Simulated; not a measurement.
## VOF2 (model structure): what the settings do to the optical spectrum

Aim: to see which settings the spectrum of VOF2 (model structure) depends on, and what each costs. The cell was made here by substitution or stacking, whether or not such a phase is known.

Main program and level: unnamed code; DFT, PBE+U, plane-wave PAW, default files, scalar-relativistic, independent-particle optical response without local fields.

Most raw output is cut from this account.

**1. The structure**

The cell holds 4 atoms: 1 V, 2 F and 1 O. Cell: a = 4.143 Å, b = 2.832 Å, c = 29.152 Å, α = 90.0°, β = 90.0°, γ = 46.9°. All Cl replaced by F in a single layer of VCl2O. Vacuum lies along c. The height across the vacuum is the one that the program set for its solve, not the one typed.

**2. Relaxation**

The structure was built or cut out here, so it is relaxed before any spectrum is computed.

This step: DFT, PBE+U, plane-wave PAW, default files, scalar-relativistic, relaxation.

input.yaml

```yaml
crystal:
  lattice:
    - [4.1428431, 0.0, 0.0]
    - [1.93628, 2.06700846, 0.0]
    - [0.0, 0.0, 19.3096772]
  atoms:
    - { symbol: V, position: [0.94254375, 0.55745625, 0.5], spin: 2.0 }
    - { symbol: F, position: [0.0, 0.0, 0.43071067] }
    - { symbol: F, position: [0.0, 0.0, 0.56928933] }
    - { symbol: O, position: [0.490959, 0.009041, 0.5] }
  periodic: [true, true, false]
magnetization:
  spin_polarized: true
kpoints:
  mp_grid: { grid: [13, 13, 1] }
scf:
  occupations: { method: fermi_dirac, width: 0.05 }
hamiltonian:
  xc: pbe
  pseudopotentials: { kind: paw }
  hubbard: [{ species: V, l: d, u_eff: 3.25 }]
output:
  forces: true
  stress: true
relax:
  f_tol: 0.02
  max_steps: 50
  cell: {}
```

On the command line:

```bash
dft run input.yaml --threads 4 --pin off --max-ram 8192MiB --backend cpu --events-out ev --progress --plain --runs-dir out
```

It took 3.7 min on 4 threads of Intel Xeon 6975P-C (Granite Rapids), shared host; peak memory 1.3 GiB; 14 min of CPU time.

With the open boundary the program solves in a cell lengthened to 29.2 Å along the normal; volumes below are of that cell.

The steps of the relaxation:

```csv
step,energy less that of the first step (eV),largest force component (eV/Å),volume (Å³)
1,0.0000,10.3350,249.64
2,-2.7005,4.5603,264.02
3,-4.1397,1.6479,279.99
4,-4.7700,0.2779,301.03
5,-4.8114,0.2339,304.79
6,-4.8127,0.6683,312.18
7,-4.8355,0.0374,309.35
8,-4.8363,0.0201,309.79
9,-4.8363,0.0036,309.86
10*,-5.1750,0.1049,309.86
11,-5.2775,0.1128,323.88
12,-5.2933,0.1084,331.25
13,-5.2925,0.0557,334.20
14,-5.1210,1.3313,334.29
15,-5.2939,0.0574,333.60
16,-5.2944,0.0055,333.36
17,-5.2938,0.0085,333.83
18*,-5.3277,0.0085,333.83
19,-5.3273,0.0280,336.12
20,-5.3272,0.0026,336.16
21*,-5.3291,0.0028,336.16
21*,-5.3291,0.0028,336.16
```

Relaxation steps marked * repeat the geometry before them on a plane-wave basis chosen anew for their cell, so energy and pressure can jump there. Relaxation step 14 was tried and not accepted.

Forces are held to the 4 operations that the run works with; a distortion that breaks them can't arise in this run.

```csv
cell as run,before,after,change
a (Å),4.143,4.857,+17.2 %
b (Å),2.832,3.053,+7.8 %
γ (°),46.87,51.05,+8.9 %
```

The atoms that moved most (Å, along periodic axes as changes of fractional coordinates times the final cell, across vacuum about the mean position):

```
atom      dx      dy      dz  length
  F2  -0.003   0.003   0.101   0.101
  F3  -0.003   0.003  -0.101   0.101
  O4   0.030  -0.028   0.000   0.042
  V1  -0.025   0.023   0.000   0.034
```

The relaxed structure:

```xyz
4
Lattice="4.8438 -0.3543 0.0000 2.0871 2.2280 0.0000 0.0000 0.0000 29.1518" Properties=species:S:1:pos:R:3
V     5.7042    0.9313    9.6548
F    -0.0028    0.0026    8.4177
F    -0.0028    0.0026   10.8919
O     2.4273   -0.1822    9.6548
```

The relaxation ends with a largest force component of 0.0028 eV/Å.

**3. Spectrum**

With the density converged, the vertical transitions are summed over the zone.

This step: DFT, PBE+U, plane-wave PAW, default files, scalar-relativistic, independent-particle optical response without local fields.

input.yaml

```yaml
crystal:
  lattice:
    - [4.8437713203, -0.3542688859, 0.0]
    - [2.087122427, 2.2280350603, 0.0]
    - [0.0, 0.0, 17.47]
  atoms:
    - { symbol: V, position: [0.9335703784, 0.5664296216, 0.5], spin: 2.0 }
    - { symbol: F, position: [-0.00101033, 0.00101033, 0.4291877162] }
    - { symbol: F, position: [-0.00101033, 0.00101033, 0.5708122838] }
    - { symbol: O, position: [0.5019530315, -0.0019530315, 0.5] }
magnetization:
  spin_polarized: true
kpoints:
  mp_grid: { grid: [11, 11, 1] }
scf:
  occupations: { method: gaussian, width: 0.02 }
hamiltonian:
  xc: pbe
  pseudopotentials: { kind: paw }
  hubbard: [{ species: V, l: d, u_eff: 3.25 }]
output:
  optics:
    e_range: [0, 20]
    de: 0.05
    sigma: 0.15
    nscf_kmesh: { grid: [20, 20, 1] }
    bands: { spectra_wanted_up_to: 20 }
```

It took 1.8 min on 4 threads; peak memory 4.1 GiB.

This step gave:

- magnetization: 1.000 μB
- absolute magnetization: 1.346 μB
- site moments: 0.7559, 0.002329, 0.002329, -0.1219 μB
- static polarisability along x: 1.300 Å
- onset (0.5 % absorbance, or the direct gap if higher): 3.462 eV
- strongest absorbance peak: 5.458 eV
- peak absorbance: 7.570 %
- least direct gap on the mesh: 2.646 eV
- bands summed: 68
- spectra valid up to: 26.37 eV
- program's estimate of the k-sum error in Im epsilon: 0.49 %
- electrons in the f-sum: 14.86

Absorbance of the free sheet against photon energy; read off at these points:

```
photon energy (eV)  E ∥ x (%)  E ∥ y (%)
              2.00          0          0
              2.50     0.0253     0.0284
              3.00      0.200      0.210
              3.50      0.683      0.622
              4.00       5.85       5.28
              4.10       6.23       5.63
              4.50       5.22       4.71
              5.00       6.89       6.30
              5.50       7.49       6.81
              6.00       5.68       5.31
              6.20       6.39       5.90
              6.50       5.21       4.83
              7.00       6.55       6.78
              7.40       7.39       7.80
              7.50       7.17       7.60
              8.00       3.51       3.53
              8.50       5.26       5.67
              8.65       5.77       6.22
              9.00       4.19       4.36
              9.50       2.56       2.59
             10.00       1.84       1.83
             10.50       1.70       1.70
             11.00       1.29       1.25
             11.50       1.45       1.39
             12.00       1.39       1.35
             12.50       1.45       1.42
             13.00       1.45       1.43
             13.50       1.98       2.01
             14.00       2.56       2.57
             14.50       2.56       2.58
             15.00       3.23       3.28
             15.50       3.29       3.37
             16.00       2.97       3.05
             16.50       4.40       4.62
             17.00       4.13       4.26
             17.50       3.74       3.81
             18.00       4.49       4.52
             18.50       4.78       4.82
             19.00       4.72       4.89
             19.50       4.81       4.98
             20.00       4.87       5.02
```

The most distinct maxima of the absorbance of the free sheet (E ∥ x) lie at 4.10, 5.45, 7.40, 8.65 and 19.20 eV, the highest at 5.45 eV. 

**4. Uniaxial strain, x +6.0 %**

Deforming the cell changes overlaps and with them gaps and oscillator strengths.

input.yaml, the sections that differ from step 3:

```yaml
crystal:
  lattice:
    - [5.1343975995, -0.3542688859, 0.0]
    - [2.2123497726, 2.2280350603, 0.0]
    - [0.0, 0.0, 17.47]
  atoms:
    - { symbol: V, position: [0.9335703784, 0.5664296216, 0.5], spin: 2.0 }
    - { symbol: F, position: [-0.00101033, 0.00101033, 0.4291877162] }
    - { symbol: F, position: [-0.00101033, 0.00101033, 0.5708122838] }
    - { symbol: O, position: [0.5019530315, -0.0019530315, 0.5] }
kpoints:
  mp_grid: { grid: [7, 11, 1] }
output:
  optics:
    e_range: [0, 20]
    de: 0.05
    sigma: 0.15
    nscf_kmesh: { grid: [12, 20, 1] }
    bands: { spectra_wanted_up_to: 20 }
# magnetization, scf, hamiltonian: as in step 3
```

Run time: 2.3 min. Hardware: 4 threads; peak memory 3.9 GiB; 8.4 min of CPU time.

Read-outs, printed or worked out from the files:

```
absolute magnetization                                : 1.478 μB
site moments                                          : 0.8271, -0.003961, -0.003961, -0.1698 μB
static polarisability along x                         : 1.445 Å
onset (0.5 % absorbance, or the direct gap if higher) : 2.941 eV
strongest absorbance peak                             : 5.027 eV
peak absorbance                                       : 8.540 %
least direct gap on the mesh                          : 2.513 eV
bands summed                                          : 69
spectra valid up to                                   : 26.30 eV
program's estimate of the k-sum error in Im epsilon   : 0.09 %
electrons in the f-sum                                : 14.61
```

The atoms keep their fractional positions in the strained cell; they aren't relaxed.

The absorbance of the free sheet, E ∥ x has structure finer than the step of the table below, so its rows give means over 0.5 eV, whole bins alone (the curve runs from 0 to 20 eV). Peaks (eV: height): base run 4.10: 6.23, 5.45: 7.57, 7.40: 7.39, 8.65: 5.77, 19.20: 5.26; uniaxial strain, x +6.0 % 3.60: 5.94, 5.05: 8.49, 6.55: 7.29, 8.10: 5.93, 18.65: 4.59.

The runs together, line E ∥ x. The absorbance of the free sheet, E ∥ x by photon energy; means over each step:

| photon energy (eV) | base run (%) | uniaxial strain, x +6.0 % (%) |
| --- | --- | --- |
| 2.0 | 0 | 1.5e-4 |
| 2.5 | 0.0564 | 0.127 |
| 3.0 | 0.199 | 1.03 |
| 3.5 | 0.922 | 5.12 |
| 4.0 | 5.21 | 4.27 |
| 4.5 | 5.45 | 5.44 |
| 5.0 | 6.59 | 7.54 |
| 5.5 | 6.95 | 5.50 |
| 6.0 | 5.90 | 5.43 |
| 6.5 | 5.28 | 6.54 |
| 7.0 | 6.11 | 5.74 |
| 7.5 | 6.73 | 4.54 |
| 8.0 | 4.02 | 5.27 |
| 8.5 | 5.48 | 3.74 |
| 9.0 | 4.23 | 2.54 |
| 9.5 | 2.51 | 1.75 |
| 10.0 | 1.83 | 1.39 |
| 10.5 | 1.67 | 1.16 |
| 11.0 | 1.31 | 1.15 |
| 11.5 | 1.40 | 1.41 |
| 12.0 | 1.41 | 1.50 |
| 12.5 | 1.45 | 1.57 |
| 13.0 | 1.51 | 1.80 |
| 13.5 | 1.98 | 2.23 |
| 14.0 | 2.48 | 2.67 |
| 14.5 | 2.60 | 3.03 |
| 15.0 | 3.09 | 3.25 |
| 15.5 | 3.13 | 3.25 |
| 16.0 | 3.15 | 3.83 |
| 16.5 | 4.38 | 3.90 |
| 17.0 | 4.14 | 3.94 |
| 17.5 | 3.81 | 4.30 |
| 18.0 | 4.53 | 4.11 |
| 18.5 | 4.74 | 4.44 |
| 19.0 | 4.73 | 4.15 |
| 19.5 | 4.78 | 4.11 |

The static polarisability goes from 1.30 to 1.44 Å, the least direct gap goes from 2.65 to 2.51 eV, the onset goes from 3.46 to 2.94 eV and the strongest peak goes from 5.46 to 5.03 eV, at 1.3 times the base run's time.

**5. A changed input**

In this try the input is made faulty on purpose, to show what that does.

input.yaml, as its differences from that of step 4:

```diff
@@ -2,4 +2,4 @@
   lattice:
-    - [5.1343975995, -0.3542688859, 0.0]
-    - [2.2123497726, 2.2280350603, 0.0]
+    - [4.8437713203, -0.3542688859, 0.0]
+    - [2.087122427, 2.2280350603, 0.0]
     - [0.0, 0.0, 17.47]
@@ -13,5 +13,6 @@
 kpoints:
-  mp_grid: { grid: [7, 11, 1] }
+  mp_grid: { grid: [11, 11, 1] }
 scf:
   occupations: { method: gaussian, width: 0.02 }
+  max_iter: 60
 hamiltonian:
@@ -25,3 +26,4 @@
     sigma: 0.15
-    nscf_kmesh: { grid: [12, 20, 1] }
+    nscf_kmesh: { grid: [20, 20, 1] }
     bands: { spectra_wanted_up_to: 20 }
+    scheme: cold
```

Run time: 0.02 s. Hardware: 4 threads; peak memory 0.03 GiB.

The run ended with an error.

The fault put into the input: cold smearing asked as the line shape (output.optics.scheme = "cold").

The cure is to go back to the base run's input.

**6. Functional PBEsol**

Another local or semilocal functional on the same cell shows how much of the result is the choice of functional.

This step: DFT, PBEsol+U, plane-wave PAW, default files, scalar-relativistic, independent-particle optical response without local fields.

input.yaml, as its differences from that of step 5:

```diff
@@ -16,5 +16,4 @@
   occupations: { method: gaussian, width: 0.02 }
-  max_iter: 60
 hamiltonian:
-  xc: pbe
+  xc: pbesol
   pseudopotentials: { kind: paw }
@@ -28,2 +27 @@
     bands: { spectra_wanted_up_to: 20 }
-    scheme: cold
```

Elapsed: 1.7 min, on 4 threads; peak memory 4.2 GiB.

Numbers from this step:

| Quantity | Value |
| --- | --- |
| absolute magnetization | 1.361 μB |
| site moments | 0.7557, -5.29e-4, -5.29e-4, -0.1251 μB |
| static polarisability along x | 1.319 Å |
| onset (0.5 % absorbance, or the direct gap if higher) | 3.455 eV |
| strongest absorbance peak | 5.450 eV |
| peak absorbance | 7.736 % |
| least direct gap on the mesh | 2.526 eV |
| bands summed | 68 |
| spectra valid up to | 26.24 eV |
| program's estimate of the k-sum error in Im epsilon | 0.47 % |
| electrons in the f-sum | 14.96 |

The absorbance of the free sheet, E ∥ x has structure finer than the step of the table below, so its rows give means over 0.5 eV, whole bins alone (the curve runs from 0 to 20 eV). Peaks (eV: height): base run 4.10: 6.23, 5.45: 7.57, 7.40: 7.39, 8.65: 5.77, 19.20: 5.26; functional PBEsol 4.10: 6.09, 5.45: 7.74, 7.00: 6.94, 7.50: 7.00, 8.75: 5.55, 18.30: 5.16.

The runs together, line E ∥ x. The absorbance of the free sheet, E ∥ x by photon energy; means over each step:

```csv
photon energy (eV),base run (%),functional PBEsol (%)
2.0,0,1.2e-4
2.5,0.0564,0.107
3.0,0.199,0.206
3.5,0.922,1.01
4.0,5.21,5.30
4.5,5.45,5.39
5.0,6.59,6.62
5.5,6.95,7.07
6.0,5.90,5.87
6.5,5.28,5.38
7.0,6.11,6.35
7.5,6.73,6.35
8.0,4.02,4.42
8.5,5.48,5.10
9.0,4.23,4.45
9.5,2.51,2.65
10.0,1.83,1.92
10.5,1.67,1.72
11.0,1.31,1.41
11.5,1.40,1.49
12.0,1.41,1.46
12.5,1.45,1.52
13.0,1.51,1.60
13.5,1.98,2.09
14.0,2.48,2.57
14.5,2.60,2.77
15.0,3.09,3.15
15.5,3.13,3.18
16.0,3.15,3.30
16.5,4.38,4.30
17.0,4.14,4.10
17.5,3.81,3.97
18.0,4.53,4.68
18.5,4.74,4.67
19.0,4.73,4.89
19.5,4.78,4.77
```

The static polarisability goes from 1.30 to 1.32 Å, the least direct gap goes from 2.65 to 2.53 eV, the onset stays at 3.46 eV and the strongest peak hardly moves (5.458 to 5.450 eV), at about the same cost.

**7. Scissors of 0.5 eV**

A scissors shift moves all empty bands up rigidly, as a cheap stand-in for the quasiparticle correction.

This step: DFT, PBE+U, plane-wave PAW, default files, scalar-relativistic, independent-particle optical response without local fields.

input.yaml, as its differences from that of step 6:

```diff
@@ -17,3 +17,3 @@
 hamiltonian:
-  xc: pbesol
+  xc: pbe
   pseudopotentials: { kind: paw }
@@ -25,2 +25,3 @@
     sigma: 0.15
+    scissors: 0.5
     nscf_kmesh: { grid: [20, 20, 1] }
```

Elapsed: 93 s, on 4 threads; peak memory 4.1 GiB.

Read-outs, printed or worked out from the files:

```
absolute magnetization                                : 1.346 μB
site moments                                          : 0.7559, 0.002329, 0.002329, -0.1219 μB
static polarisability along x                         : 1.204 Å
onset (0.5 % absorbance, or the direct gap if higher) : 3.948 eV
strongest absorbance peak                             : 5.957 eV
peak absorbance                                       : 8.204 %
least direct gap on the mesh                          : 3.146 eV
bands summed                                          : 65
spectra valid up to                                   : 25.69 eV
program's estimate of the k-sum error in Im epsilon   : 0.49 %
electrons in the f-sum                                : 14.54
```

(Part 1 of 2 ends here.)

[Logs are printed without paths, hosts, clocks, repeated set-up lines and the standing remarks that a program may print on its own settings, such as how far it seeks lower states.]

[Hosts, paths, dates, database ids (printed as entryN), source tags and the programs' standing remarks are cut or masked in the printed files.]
